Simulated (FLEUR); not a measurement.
```cif
data_gdte
_symmetry_space_group_name_H-M 'Fm-3m'
_symmetry_Int_Tables_number 225
_cell_length_a 6.2259
_cell_length_b 6.2259
_cell_length_c 6.2259
_cell_angle_alpha 90.000
_cell_angle_beta 90.000
_cell_angle_gamma 90.000
_cell_volume 241.32
loop_
_atom_site_label
_atom_site_type_symbol
_atom_site_symmetry_multiplicity
_atom_site_Wyckoff_symbol
_atom_site_fract_x
_atom_site_fract_y
_atom_site_fract_z
_atom_site_occupancy
Gd1 Gd 4 a 0.00000 0.00000 0.00000 1
Te1 Te 4 b 0.00000 0.00000 0.50000 1
_calc_subject 'Collinear magnetic orders of GdTe with FLEUR'
_calc_method 'LDA (VWN) with U = 6.7 eV, J = 0.7 eV on Gd f; all-electron FLAPW, Dirac cores, scalar-relativistic bands (and 1 further level or step)'
_calc_program 'FLEUR MaX-R8.1'
_calc_settings_of_one_run 'kmax 3.6 1/bohr, gmax 10.8 1/bohr, muffin tin radii Gd: 2.8, Te: 2.8 bohr, lmax Gd: [10, 8], Te: [10, 8], hist occupations, smearing width 0.08 eV, mixer Anderson, mixing 0.05, max iterations 130, stop 0.0001 me/bohr³, collinear spin, 6×6×3 k-mesh, double counting FLL, mesh matched on, seeded occupations whole cubic f orbitals, Hund's first rule, starting moments 7 -7 0 0 μB'
_calc_cost '4 runs, 6.4 min in all on 4 MPI ranks of Intel Xeon 6975P-C (Granite Rapids), shared host (the runs of this entry)'
_calc_notes 'This is the lowest of 3 finished starts, no proof of the ground state.'
_calc_lowest_state_found 'antiferromagnetic (initial antiferro q=(0,0,1/2) +-)'
_calc_largest_site_spin_moment '7.21 μB'
_calc_next_finished_state 'antiferromagnetic, 22.5 meV a seeded atom higher'
_calc_orbital_moment_on_the_atom_of_largest_spin_along_its_spin_spin_orbit_run '-0.0159 μB'
_calc_spin_plus_orbital_moment 'Gd 7.19 μB'
```

[Logs and program files are shortened in this print: banners, set-up blocks, solver, clock and traceback lines can be left out without a mark of their own.]

[Logs are printed without paths, hosts, clocks, repeated set-up lines and the standing remarks that a program may print on its own settings, such as how far it seeks lower states.]

[Hosts, paths, dates, database ids (printed as entryN), source tags and the programs' standing remarks are cut or masked in the printed files.]

[Where a cell is said to come from a database of computed structures, the database is the Materials Project.]
